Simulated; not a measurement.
# How well the gap of MgAl2C2 (P-3m1) can be computed, part 3 of 3

Aim: a best estimate of the quasiparticle gap of MgAl2C2 (P-3m1), with each correction and its cost laid out.

Density functionals, hybrids, G0W0, plane waves, PAW. Known limits of the many-body steps: not at the basis limit; coarse k mesh.

So far. Step 9 (G0W0, 6×6×4 mesh, 368 empty bands, screening to 200 eV): Against the run with 6×6×4 mesh, 171 empty bands, screening to 120 eV, the gap moves by +0.10 eV. Step 10 (G0W0@r2SCAN, 6×6×2 mesh, 171 empty bands, screening to …): Against the run with 6×6×4 mesh, 171 empty bands, screening to 120 eV, the gap moves by +0.06 eV, while the start moved by +0.02 eV. A band edge is found at another k point on this mesh.

In doubt: masses and optical values from hybrid runs of this build are listed as unsure (steps 11, 14), which bears on the screening that GW takes from such a start.

## (11) G0W0@HSE06, 6×6×4 mesh, 171 empty bands, screening to 120 eV

One-shot GW remembers its start. Another functional's orbitals and levels show by how much.

This step: G0W0 on HSE06, plane waves, PAW.

File input.yaml:

```yaml
crystal:
  lattice:
    - [3.377, 0.0, 0.0]
    - [-1.6885, 2.9245677886, 0.0]
    - [0.0, 0.0, 5.817]
  atoms:
    - { symbol: Mg, position: [0.0, 0.0, 0.0] }
    - { symbol: Al, position: [0.3333333333, 0.6666666667, 0.3506950892] }
    - { symbol: Al, position: [0.6666666667, 0.3333333333, 0.6493049108] }
    - { symbol: C, position: [0.3333333333, 0.6666666667, 0.7289915423] }
    - { symbol: C, position: [0.6666666667, 0.3333333333, 0.2710084577] }
kpoints:
  mp_grid: { grid: [6, 6, 4] }
hamiltonian:
  xc: hse06
scf:
  occupations: { method: fixed }
gw:
  n_empty_bands: 171
  ecut_chi: 120
  qp_bands: [v2, c2]
  qp_kpoints: band_edges
  screening: { model: contour_deformation }
```

Launch:

```bash
dft run input.yaml --threads 2 --pin off --max-ram 92160MiB --backend cuda --events-out ev --progress --plain --runs-dir out --devices 1 --max-vram 13GiB  # rebuilt from the run's record
```

Numbers of over 12 decimals in the logs are rounded to 6 here.

The program printed:

```text
GPUs: using 1 of 1 available (devices: 1).
[...]
GPU FFT provider: cuFFT
GPU libraries: cuBLAS 13.8.2, cuFFT 12.4.0, cuSOLVER 12.3.4
Crystal: 5 atoms, lattice volume = 57.450 Å³
Basis set: ecut = 420 eV, 1135 PW (Γ)
Bands: 17, of which v1, the nominal top of the filled ones, is band 12 counted from 1 (11 counted from 0)
Symmetry: 12 space group operations
[...]
k-points: 24 of 144
[...]
1    13     13.0774    -8.6161    -4.3058   -13.1021  0.7998    13.2579    13.2575  root
     1    14     14.1698    -8.5193    -4.5339   -13.2523  0.7931    14.3693    14.3689  root
[...]
23    11      6.8714   -16.5954     1.8950   -14.5577  0.7866     6.7287     6.7289  root
    23    12      6.8714   -16.5954     1.8950   -14.5577  0.7866     6.7287     6.7289  root
    23    13     12.4727    -6.6966    -4.0699   -10.8845  0.8129    12.5908    12.5906  root
    23    14     12.4727    -6.6966    -4.0699   -10.8845  0.8129    12.5908    12.5906  root
[key lines of the parts left out:]
Free energy (F): -3502.337687 eV
Fermi energy:    8.060407 eV
```

Elapsed: 47 s, on 1 × NVIDIA H100 80GB HBM3 (shared by 6 runs) with 2 threads of AMD EPYC 7R13 (Zen 3), shared host; peak memory 1.6 GiB.

This step gave:

```
bands summed                                 : 183
RPA ε∞ on this mesh (eigenvalues)            : 6.012, 6.012, 6.618
plane waves in the screening matrix          : 149
G0W0 gap on the mesh                         : 2.861 eV
k of the valence top                         : 0, 0.1667, 0
k of the conduction bottom                   : 0, -0.5, 0.25
starting gap on the mesh                     : 2.616 eV
least direct G0W0 gap on the computed points : 4.181 eV
```

Against the run with 6×6×4 mesh, 171 empty bands, screening to 120 eV on r2SCAN, the gap moves by +0.18 eV, while the start moved by +0.36 eV.

## (12) G0W0@r2SCAN, 6×6×4 mesh, 171 empty bands, screening to 120 eV, plasmon pole

A plasmon pole stands in for the full frequency dependence of the screening; this run shows what that costs in accuracy.

This step: G0W0 on r2SCAN, plane waves, PAW.

input.yaml: that of step 11 with these lines changed.

```diff
@@ -14,3 +14,3 @@
 hamiltonian:
-  xc: hse06
+  xc: r2scan
 scf:
@@ -22,2 +22,2 @@
   qp_kpoints: band_edges
-  screening: { model: contour_deformation }
+  screening: { model: godby_needs }
```

The program printed:

```text
GPUs: using 1 of 1 available (devices: 1).
[...]
GPU FFT provider: cuFFT
GPU libraries: cuBLAS 13.8.2, cuFFT 12.4.0, cuSOLVER 12.3.4
Crystal: 5 atoms, lattice volume = 57.450 Å³
Basis set: ecut = 500 eV, 1485 PW (Γ), exchange–correlation on 100×100×180 points (64 copies of the dense FFT grid, shifted against one another)
Bands: 17, of which v1, the nominal top of the filled ones, is band 12 counted from 1 (11 counted from 0)
[...]
1    14     14.0716    -8.5644    -4.5627   -13.4483  0.7966    14.3944    14.3928  root
[...]
23    11      7.3340   -16.6143     2.0619   -14.1857  0.7865     6.9664     6.9673  root
    23    12      7.3340   -16.6143     2.0619   -14.1857  0.7865     6.9664     6.9673  root
    23    13     12.4478    -6.7506    -4.0769   -10.9702  0.8125    12.5906    12.5905  root
    23    14     12.4478    -6.7506    -4.0769   -10.9702  0.8125    12.5906    12.5905  root
[key lines of the parts left out:]
SCF converged after 7 iterations
Free energy (F): -3511.504791 eV
Fermi energy:    8.469828 eV
```

Wall time 20 s (1 × NVIDIA H100 80GB HBM3 (shared by 6 runs) with 2 threads); peak memory 1.6 GiB.

Numbers from this step:

| Property | Result |
| --- | --- |
| bands summed | 183 |
| plasmon-pole fit frequency | 24.00 eV |
| RPA ε∞ on this mesh (eigenvalues) | 6.520, 6.520, 7.169 |
| plane waves in the screening matrix | 149 |
| G0W0 gap on the mesh | 2.635 eV |
| k of the valence top | 0, 0.1667, 0 |
| k of the conduction bottom | 0, -0.5, 0.25 |
| starting gap on the mesh | 2.251 eV |
| least direct G0W0 gap on the computed points | 3.931 eV |

Against the run with 6×6×4 mesh, 171 empty bands, screening to 120 eV, the gap moves by −0.04 eV.

## (13) G0W0@r2SCAN, 6×6×4 mesh, 171 empty bands, screening to 120 eV, hard PAW files

Other atomic data (hard PAW) test the pseudisation: the cutoff goes from 500 to 900 eV and the valence electrons from 24 to 40, which opens shells that were frozen.

input.yaml: that of step 12 with these lines changed.

```diff
@@ -15,2 +15,3 @@
   xc: r2scan
+  pseudopotentials: { kind: paw, source: dft }
 scf:
@@ -22,2 +23,2 @@
   qp_kpoints: band_edges
-  screening: { model: godby_needs }
+  screening: { model: contour_deformation }
```

The program printed:

```text
GPUs: using 1 of 1 available (devices: 1).
[...]
GPU FFT provider: cuFFT
GPU libraries: cuBLAS 13.8.2, cuFFT 12.4.0, cuSOLVER 12.3.4
Crystal: 5 atoms, lattice volume = 57.450 Å³
Basis set: ecut = 900 eV, 3479 PW (Γ), exchange–correlation on 144×144×240 points (64 copies of the dense FFT grid, shifted against one another)
Bands: 25, of which v1, the nominal top of the filled ones, is band 20 counted from 1 (19 counted from 0)
[...]
1    22     15.2543    -8.5136    -4.6281   -13.3946  0.7836    15.5079    15.5072  root
[...]
23    19      8.5133   -16.6285     2.0131   -14.2017  0.7757     8.0978     8.0996  root
    23    20      8.5133   -16.6285     2.0131   -14.2017  0.7757     8.0978     8.0996  root
    23    21     13.6289    -6.7490    -4.1212   -10.9777  0.8043    13.7364    13.7363  root
    23    22     13.6289    -6.7490    -4.1212   -10.9777  0.8043    13.7364    13.7363  root
[key lines of the parts left out:]
SCF converged after 8 iterations
Free energy (F): -7298.695554 eV
Fermi energy:    9.652005 eV
```

The job ended after 20 s (1 × NVIDIA H100 80GB HBM3 (shared by 6 runs) with 2 threads; peak memory 1.7 GiB).

Numbers from this step:

```yaml
bands_summed: 191
rpa_eps_infinity_on_this_mesh_eigenvalues: 6.551, 6.551, 7.183
plane_waves_in_the_screening_matrix: 149
g0w0_gap_on_the_mesh: 2.653 eV
k_of_the_valence_top: 0, 0.1667, 0
k_of_the_conduction_bottom: 0, -0.5, 0.25
starting_gap_on_the_mesh: 2.249 eV
least_direct_g0w0_gap_on_the_computed_points: 3.951 eV
```

Against the run with 6×6×4 mesh, 171 empty bands, screening to 120 eV, the gap moves by −0.02 eV.

## (14) G0W0@PBE0, 6×6×4 mesh, 171 empty bands, screening to 120 eV

This step: G0W0 on PBE0, plane waves, PAW.

input.yaml: that of step 13 with these lines changed.

```diff
@@ -14,4 +14,3 @@
 hamiltonian:
-  xc: r2scan
-  pseudopotentials: { kind: paw, source: dft }
+  xc: pbe0
 scf:
```

The program printed:

```text
GPUs: using 1 of 1 available (devices: 1).
[...]
GPU FFT provider: cuFFT
GPU libraries: cuBLAS 13.8.2, cuFFT 12.4.0, cuSOLVER 12.3.4
Crystal: 5 atoms, lattice volume = 57.450 Å³
Basis set: ecut = 420 eV, 1135 PW (Γ)
Bands: 17, of which v1, the nominal top of the filled ones, is band 12 counted from 1 (11 counted from 0)
Symmetry: 12 space group operations
[...]
k-points: 24 of 144
[...]
1    13     13.4237    -8.6014    -4.2050   -12.7536  0.8111    13.3709    13.3708  root
     1    14     14.5329    -8.5094    -4.4202   -12.8874  0.8052    14.4908    14.4907  root
[...]
23    11      6.5064   -16.6073     1.8068   -14.9251  0.7990     6.6309     6.6311  root
    23    12      6.5064   -16.6073     1.8068   -14.9251  0.7990     6.6309     6.6311  root
    23    13     12.8139    -6.6875    -3.9736   -10.5412  0.8237    12.6942    12.6940  root
    23    14     12.8139    -6.6875    -3.9736   -10.5412  0.8237    12.6942    12.6940  root
[key lines of the parts left out:]
Free energy (F): -3502.925887 eV
Fermi energy:    7.703809 eV
```

Elapsed: 51 s, on 1 × NVIDIA H100 80GB HBM3 (shared by 6 runs) with 2 threads; peak memory 1.6 GiB; 35 s of CPU time.

Numbers from this step:

```yaml
bands_summed: 183
rpa_eps_infinity_on_this_mesh_eigenvalues: 5.501, 5.501, 6.006
plane_waves_in_the_screening_matrix: 149
g0w0_gap_on_the_mesh: 3.033 eV
k_of_the_valence_top: 0, 0.1667, 0
k_of_the_conduction_bottom: 0, -0.5, 0.25
starting_gap_on_the_mesh: 3.302 eV
least_direct_g0w0_gap_on_the_computed_points: 4.373 eV
```

Against the run with 6×6×4 mesh, 171 empty bands, screening to 120 eV on HSE06, the gap moves by +0.17 eV, while the start moved by +0.69 eV.

## (15) The ladder

Times are wall times on 1 × NVIDIA H100 80GB HBM3 (shared by 6 runs) with 2 threads of AMD EPYC 7R13 (Zen 3), shared host, good to a factor of about two. G0W0 rows are gaps on the mesh, lowered by the amount that the mesh misses the start's edges, a rough step that assumes the same correction there.

```
                                      level  gap (eV)  least direct gap (eV)   time
                                     r2SCAN      2.15                   3.47  4.6 s
                                        LDA      1.76                   2.99  9.8 s
                                      HSE06      2.52                   3.91   22 s
                                       PBE0      3.20                   4.61   26 s
               G0W0@r2SCAN (60 empty bands)      2.37                      -   12 s
              G0W0@r2SCAN (171 empty bands)      2.58                      -   20 s
              G0W0@r2SCAN (368 empty bands)      2.68                      -   35 s
       G0W0@r2SCAN (171 empty bands, 6×6×2)      2.62                      -   15 s
               G0W0@HSE06 (171 empty bands)      2.77                      -   47 s
G0W0@r2SCAN (171 empty bands, plasmon pole)      2.54                      -   20 s
    G0W0@r2SCAN (171 empty bands, hard PAW)      2.55                      -   20 s
                G0W0@PBE0 (171 empty bands)      2.93                      -   51 s
```

## (16) Adding up the best estimate

```
                                                                   term      eV  running total (eV)
                                             G0W0 on the mesh, top rung   2.778               2.778
to the limit, by a line in one over the bands through the two top rungs  +0.093               2.871
                                                band edges off the mesh  −0.098               2.773
```

Changes that are not added in, each against a run with equal bands and cutoff:

```
                                 change     eV
                            start HSE06  +0.18
plasmon pole in place of full frequency  −0.04
                         hard PAW files  −0.02
                             start PBE0  +0.36
```

## (17) Outcome

```yaml
r2scan_gap: 2.15 eV, indirect
hse06: 2.52 eV
pbe0: 3.20 eV
g0w0_top_rung_on_the_mesh: 2.78 eV
best_estimate_g0w0_r2scan: 2.77 eV
gw_settings_of_the_top_rung: 6×6×4 mesh, 368 empty bands, screening to 200 eV
known_limits: one-shot GW, static lattice
```

What this shows: The best estimate for G0W0@r2SCAN is 2.77 eV, indirect by r2SCAN, against 2.15 eV at the start. The pair of rungs below gives a limit −0.06 eV away. The term for edges off the mesh assumes that the correction there equals that on the mesh, which is rough. Of the changes left open the largest, +0.36 eV, comes from starting at PBE0. Among the functionals HSE06 comes nearest: −0.25 eV from the estimate. That ranking leans on the start chosen for G0W0. The RPA ε∞ on the GW mesh averages 6.7 against 7.3 from perturbation theory, which takes a denser mesh of its own and holds the xc response as well. All runs took 5.6 min, 65 % of it in G0W0.

[Paths, hosts, dates, memory and timing lines, banners, echoed tables and standing remarks are left out of the program output.]

[Logs are printed without paths, hosts, clocks, repeated set-up lines and the standing remarks that a program may print on its own settings, such as how far it seeks lower states.]

[Runs of the session that timed out or met a known fault of the program may be left out.]

[Cells called generated may have been cut or substituted from an entry of the Crystallography Open Database or the Materials Project.]

[Hosts, paths, dates, database ids (printed as entryN), source tags and the programs' standing remarks are cut or masked in the printed files.]
